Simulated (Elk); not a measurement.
# AlP: convergence and level of theory in optics, part 2 of 2

Aim: to see which settings the spectrum of AlP depends on, and what each costs. The cell comes from an older database entry, whose edges can differ from later determinations, mostly by under a per cent.

Elk 11.2.3 (patched build); DFT, PBE, all-electron APW+lo, Dirac cores, scalar-relativistic bands, independent-particle optical response without local fields.

So far. Step 9 (Scissors of 2 eV): ε∞ goes from 8.59 to 6.44 and the main peak goes from 4.51 to 6.51 eV, at about the same cost with the bands' step included (this step alone took 1.1 s, against 1 s). Step 9 (Scissors of 2 eV): The Im ε (base run) has its highest peak at 4.51 eV. 

The database entry behind the starting cell differs from later determinations by our own check (0.1 to 0.3 % short, probably kX units), so it need not match the best structure at ambient conditions.

### 10. Scissors of 3 eV

elk.in reads:

```
tasks
  121

optcomp
  1 1

xctype
  20

nempty
  12

lorbcnd
  .true.

rgkmax
  7.0

swidth
  0.0055124

wplot
  400 100 0
  0.0 0.51449

scissor
  0.110248

sppath
  './'

avec
  0.000000000000 5.150448552668 5.150448552668
  5.150448552668 0.000000000000 5.150448552668
  5.150448552668 5.150448552668 0.000000000000

atoms
  2
  'P.in'
  1
  0.750000000000 0.750000000000 0.750000000000   0.000 0.000 0.000
  'Al.in'
  1
  0.000000000000 0.000000000000 0.000000000000   0.000 0.000 0.000

ngridk
  11 11 11
```

On the command line:

```console
OMP_NUM_THREADS=4 elk
```

The log of the run:

```text
┌─────────────────────────────────┐
│ Elk code version 11.2.3 started │
└─────────────────────────────────┘

Info(readinput): the functional depends on the density's gradient
 muffin-tin radial points multiplied by    2.00000
 (not where nrmtscf is given)

┌────────────────────┐
│ Current task : 121 │
└────────────────────┘

Info(findsymcrys): atomic basis shift (lattice) :
  0.2500000000      0.2500000000      0.2500000000
See GEOMETRY.OUT for new atomic positions

Info(dielectric):
 dielectric tensor written to EPSILON_ij.OUT
 optical conductivity written to SIGMA_ij.OUT
 for components
  i = 1, j = 1

┌──────────────────┐
│ Elk code stopped │
└──────────────────┘
```

The job ended after 1.1 s (4 threads of Arm Neoverse V2, shared host; peak memory 0.04 GiB).

This step gave:

| Property | Result |
| --- | --- |
| electronic dielectric constant ε∞, mean over x, y and z (by symmetry where fewer were run) | 5.772 |
| main peak of Im epsilon, first axis | 7.510 eV |

The runs together. The Im ε by photon energy; read off at these points:

```csv
photon energy (eV),base run,scissors of 3 eV
0.00,0,0
0.50,0.0493,0.0111
1.00,0.106,0.0227
1.50,0.182,0.0355
2.00,0.300,0.0504
2.50,0.518,0.0684
3.00,1.08,0.0912
3.50,4.22,0.122
4.00,14.3,0.165
4.50,26.0,0.231
5.00,19.0,0.340
5.50,14.8,0.553
5.63,16.7,0.643
6.00,8.51,1.11
6.50,7.56,4.26
7.00,4.97,14.3
7.50,4.65,26.0
8.00,3.83,19.0
8.50,2.24,14.8
9.00,2.14,8.52
9.50,1.68,7.57
10.00,1.40,4.98
10.50,1.07,4.66
11.00,0.712,3.84
11.50,0.622,2.25
12.00,0.639,2.15
12.50,0.453,1.68
13.00,0.342,1.41
13.50,0.333,1.08
```

ε∞ goes from 8.59 to 5.77 and the main peak goes from 4.51 to 7.51 eV, at about the same cost with the bands' step included (this step alone took 1.1 s, against 1 s).

The Im ε (base run) has its highest peak at 4.51 eV. 

### 11. RPA with local fields

Local fields let the induced charge screen the field inside the cell, which as a rule lowers ε, most along directions where the density is uneven.

This step: DFT, PBE, all-electron APW+lo, Dirac cores, scalar-relativistic bands, RPA, optical limit (Elk 11.2.3 (patched build)).

elk.in, as its differences from that of step 10:

```diff
@@ -1,3 +1,9 @@
 tasks
-  121
+  320
+
+fxctype
+  1
+
+gmaxrf
+  2.0
 
@@ -25,5 +31,2 @@
 
-scissor
-  0.110248
-
 sppath
```

On the command line:

```console
OMP_NUM_THREADS=4 elk
```

The log of the run:

```text
┌─────────────────────────────────┐
│ Elk code version 11.2.3 started │
└─────────────────────────────────┘

Info(readinput): the functional depends on the density's gradient
 muffin-tin radial points multiplied by    2.00000
 (not where nrmtscf is given)

┌────────────────────┐
│ Current task : 320 │
└────────────────────┘

Info(findsymcrys): atomic basis shift (lattice) :
  0.2500000000      0.2500000000      0.2500000000
See GEOMETRY.OUT for new atomic positions

Info(tddftlr):
 Dielectric tensor written to EPSILON_TDDFT_ij.OUT
 Inverse written to EPSINV_TDDFT_ij.OUT
 Macroscopic part written to EPSM_TDDFT_ij.OUT
 for components
  i = 1, j = 1

 Faraday angle parameters Δδ and Δβ written to FARADAY.OUT
 MOKE Kerr angle written to KERR_TDDFT.OUT
 Magnetic linear dichroism (MLD) spectrum written to MLD.OUT

 Note that the q-vector is zero and therefore the head of the
 tensor is a 3 × 3 matrix and the wings are 3 × ngrf matrices

┌──────────────────┐
│ Elk code stopped │
└──────────────────┘
```

Run time: 69 s. Hardware: 4 threads; peak memory 0.05 GiB.

This step gave:

```
electronic dielectric constant ε∞, mean over x, y and z (by symmetry where fewer were run) : 7.602
main peak of Im epsilon, first axis                                                        : 4.534 eV
```

The runs together. The Im ε by photon energy; read off at these points:

```csv
photon energy (eV),base run,RPA with local fields
0.00,0,-
0.50,0.0493,0.0413
1.00,0.106,0.0889
1.50,0.182,0.152
2.00,0.300,0.250
2.50,0.518,0.433
3.00,1.08,0.907
3.50,4.22,3.61
4.00,14.3,11.4
4.50,26.0,20.7
5.00,19.0,16.1
5.50,14.8,11.6
5.63,16.7,13.7
6.00,8.51,8.01
6.50,7.56,6.96
7.00,4.97,4.53
7.50,4.65,4.62
8.00,3.83,4.20
8.50,2.24,2.46
9.00,2.14,2.20
9.50,1.68,2.28
10.00,1.40,1.47
10.50,1.07,1.66
11.00,0.712,0.979
11.50,0.622,0.953
12.00,0.639,0.801
12.50,0.453,0.657
13.00,0.342,0.508
13.50,0.333,0.469
```

ε∞ goes from 8.59 to 7.60 and the main peak goes from 4.51 to 4.53 eV, at 5.9 times the base run's time with the bands' step included (this step alone took 69 s, against 1 s).

The Im ε (base run) has its highest peak at 4.51 eV. 

### 12. RPA with local fields with scissors of 0.5 eV

The induced potential is part of this response.

elk.in, as its differences from that of step 11:

```diff
@@ -31,2 +31,5 @@
 
+scissor
+  0.018375
+
 sppath
```

On the command line:

```console
OMP_NUM_THREADS=4 elk
```

The log of the run:

```text
┌─────────────────────────────────┐
│ Elk code version 11.2.3 started │
└─────────────────────────────────┘

Info(readinput): the functional depends on the density's gradient
 muffin-tin radial points multiplied by    2.00000
 (not where nrmtscf is given)

┌────────────────────┐
│ Current task : 320 │
└────────────────────┘

Info(findsymcrys): atomic basis shift (lattice) :
  0.2500000000      0.2500000000      0.2500000000
See GEOMETRY.OUT for new atomic positions

Info(tddftlr):
 Dielectric tensor written to EPSILON_TDDFT_ij.OUT
 Inverse written to EPSINV_TDDFT_ij.OUT
 Macroscopic part written to EPSM_TDDFT_ij.OUT
 for components
  i = 1, j = 1

 Faraday angle parameters Δδ and Δβ written to FARADAY.OUT
 MOKE Kerr angle written to KERR_TDDFT.OUT
 Magnetic linear dichroism (MLD) spectrum written to MLD.OUT

 Note that the q-vector is zero and therefore the head of the
 tensor is a 3 × 3 matrix and the wings are 3 × ngrf matrices

┌──────────────────┐
│ Elk code stopped │
└──────────────────┘
```

Run time: 71 s. Hardware: 4 threads; peak memory 0.06 GiB.

This step gave:

```
electronic dielectric constant ε∞, mean over x, y and z (by symmetry where fewer were run) : 7.036
main peak of Im epsilon, first axis                                                        : 5.034 eV
```

The runs together. The Im ε by photon energy; read off at these points:

| photon energy (eV) | base run | RPA with local fields with scissors of 0.5 eV |
| --- | --- | --- |
| 0.00 | 0 | - |
| 0.50 | 0.0493 | 0.0303 |
| 1.00 | 0.106 | 0.0643 |
| 1.50 | 0.182 | 0.107 |
| 2.00 | 0.300 | 0.167 |
| 2.50 | 0.518 | 0.262 |
| 3.00 | 1.08 | 0.443 |
| 3.50 | 4.22 | 0.916 |
| 4.00 | 14.3 | 3.64 |
| 4.50 | 26.0 | 11.4 |
| 5.00 | 19.0 | 20.8 |
| 5.50 | 14.8 | 16.1 |
| 5.63 | 16.7 | 14.2 |
| 6.00 | 8.51 | 11.7 |
| 6.50 | 7.56 | 8.05 |
| 7.00 | 4.97 | 7.02 |
| 7.50 | 4.65 | 4.57 |
| 8.00 | 3.83 | 4.65 |
| 8.50 | 2.24 | 4.24 |
| 9.00 | 2.14 | 2.48 |
| 9.50 | 1.68 | 2.22 |
| 10.00 | 1.40 | 2.31 |
| 10.50 | 1.07 | 1.49 |
| 11.00 | 0.712 | 1.69 |
| 11.50 | 0.622 | 0.992 |
| 12.00 | 0.639 | 0.967 |
| 12.50 | 0.453 | 0.811 |
| 13.00 | 0.342 | 0.667 |
| 13.50 | 0.333 | 0.515 |

ε∞ goes from 8.59 to 7.04 and the main peak goes from 4.51 to 5.03 eV, at 6.0 times the base run's time with the bands' step included (this step alone took 71 s, against 1 s). Kernel and scissors change together here, so their effects are mixed.

### 13. RPA with local fields with scissors of 1 eV

elk.in, as its differences from that of step 12:

```diff
@@ -32,3 +32,3 @@
 scissor
-  0.018375
+  0.036749
```

On the command line:

```console
OMP_NUM_THREADS=4 elk
```

The log of the run:

```text
┌─────────────────────────────────┐
│ Elk code version 11.2.3 started │
└─────────────────────────────────┘

Info(readinput): the functional depends on the density's gradient
 muffin-tin radial points multiplied by    2.00000
 (not where nrmtscf is given)

┌────────────────────┐
│ Current task : 320 │
└────────────────────┘

Info(findsymcrys): atomic basis shift (lattice) :
  0.2500000000      0.2500000000      0.2500000000
See GEOMETRY.OUT for new atomic positions

Info(tddftlr):
 Dielectric tensor written to EPSILON_TDDFT_ij.OUT
 Inverse written to EPSINV_TDDFT_ij.OUT
 Macroscopic part written to EPSM_TDDFT_ij.OUT
 for components
  i = 1, j = 1

 Faraday angle parameters Δδ and Δβ written to FARADAY.OUT
 MOKE Kerr angle written to KERR_TDDFT.OUT
 Magnetic linear dichroism (MLD) spectrum written to MLD.OUT

 Note that the q-vector is zero and therefore the head of the
 tensor is a 3 × 3 matrix and the wings are 3 × ngrf matrices

┌──────────────────┐
│ Elk code stopped │
└──────────────────┘
```

It took 70 s on 4 threads; peak memory 0.05 GiB; 4.4 min of CPU time.

Numbers from this step:

```
electronic dielectric constant ε∞, mean over x, y and z (by symmetry where fewer were run) : 6.566
main peak of Im epsilon, first axis                                                        : 5.533 eV
```

The runs together. The Im ε by photon energy; read off at these points:

```
photon energy (eV)  base run  RPA with local fields with scissors of 1 eV
              0.00         0                                            -
              0.50    0.0493                                       0.0230
              1.00     0.106                                       0.0483
              1.50     0.182                                       0.0787
              2.00     0.300                                        0.119
              2.50     0.518                                        0.177
              3.00      1.08                                        0.271
              3.50      4.22                                        0.450
              4.00      14.3                                        0.924
              4.50      26.0                                         3.65
              5.00      19.0                                         11.4
              5.50      14.8                                         20.8
              5.63      16.7                                         19.3
              6.00      8.51                                         16.2
              6.50      7.56                                         11.7
              7.00      4.97                                         8.07
              7.50      4.65                                         7.04
              8.00      3.83                                         4.59
              8.50      2.24                                         4.68
              9.00      2.14                                         4.27
              9.50      1.68                                         2.50
             10.00      1.40                                         2.24
             10.50      1.07                                         2.34
             11.00     0.712                                         1.50
             11.50     0.622                                         1.71
             12.00     0.639                                         1.00
             12.50     0.453                                        0.980
             13.00     0.342                                        0.821
             13.50     0.333                                        0.676
```

ε∞ goes from 8.59 to 6.57 and the main peak goes from 4.51 to 5.53 eV, at 6.0 times the base run's time with the bands' step included (this step alone took 70 s, against 1 s). Kernel and scissors change together here, so their effects are mixed.

### 14. The ladder

Times include the step that made the bands; memory is that of the last step alone.

Times are for 4 threads of Arm Neoverse V2, shared host. The runs compared:

```csv
no.,run,"electronic dielectric constant ε∞, mean over x, y and z (by symmetry where fewer were run)","main peak of Im epsilon, first axis (eV)",time,memory (GiB)
1,independent particles,8.591,4.509,14 s,0.04
2,scissors of 0.25 eV,8.230,4.758,14 s,0.04
3,scissors of 0.5 eV,7.902,5.008,14 s,0.04
4,scissors of 0.75 eV,7.604,5.259,14 s,0.04
5,scissors of 1 eV,7.331,5.509,14 s,0.04
6,scissors of 1.5 eV,6.850,6.009,14 s,0.04
7,scissors of 2 eV,6.439,6.508,14 s,0.04
8,scissors of 3 eV,5.772,7.510,14 s,0.04
9,RPA with local fields,7.602,4.534,82 s,0.05
10,RPA with local fields with scissors of 0.5 eV,7.036,5.034,83 s,0.06
11,RPA with local fields with scissors of 1 eV,6.566,5.533,82 s,0.05
```

### 15. Results

| Quantity | Value |
| --- | --- |
| electronic dielectric constant ε∞, mean over x, y and z (by symmetry where fewer were run) (independent particles) | 8.59 |
| main peak of Im epsilon, first axis | 4.51 eV |

ε∞ moves most in “scissors of 3 eV” (-33 %), “scissors of 2 eV” (-25 %) and “RPA with local fields with scissors of 1 eV” (-24 %). On the mesh the gap is 1.63 eV and the least direct gap 3.34 eV, so on this mesh the band edges lie at different points. Across the runs of step 14 the electronic dielectric constant ε∞, mean over x, y and z (by symmetry where fewer were run) runs from 5.77 (scissors of 3 eV) to 8.59 (independent particles), while the wall time spans a factor of 6.0. In the base spectrum excitons and phonon-assisted transitions are missing, and so are local fields; PBE gaps are as a rule too small, which pulls the onset down and ε∞ up. The sum runs over mesh points, so small or evenly spaced maxima can still be ripples of the mesh.

[Machine, clock and banner lines and Python warnings are left out of the logs.]

[Logs are printed without paths, hosts, clocks, repeated set-up lines and the standing remarks that a program may print on its own settings, such as how far it seeks lower states.]

[Hosts, paths, dates, database ids (printed as entryN), source tags and the programs' standing remarks are cut or masked in the printed files.]
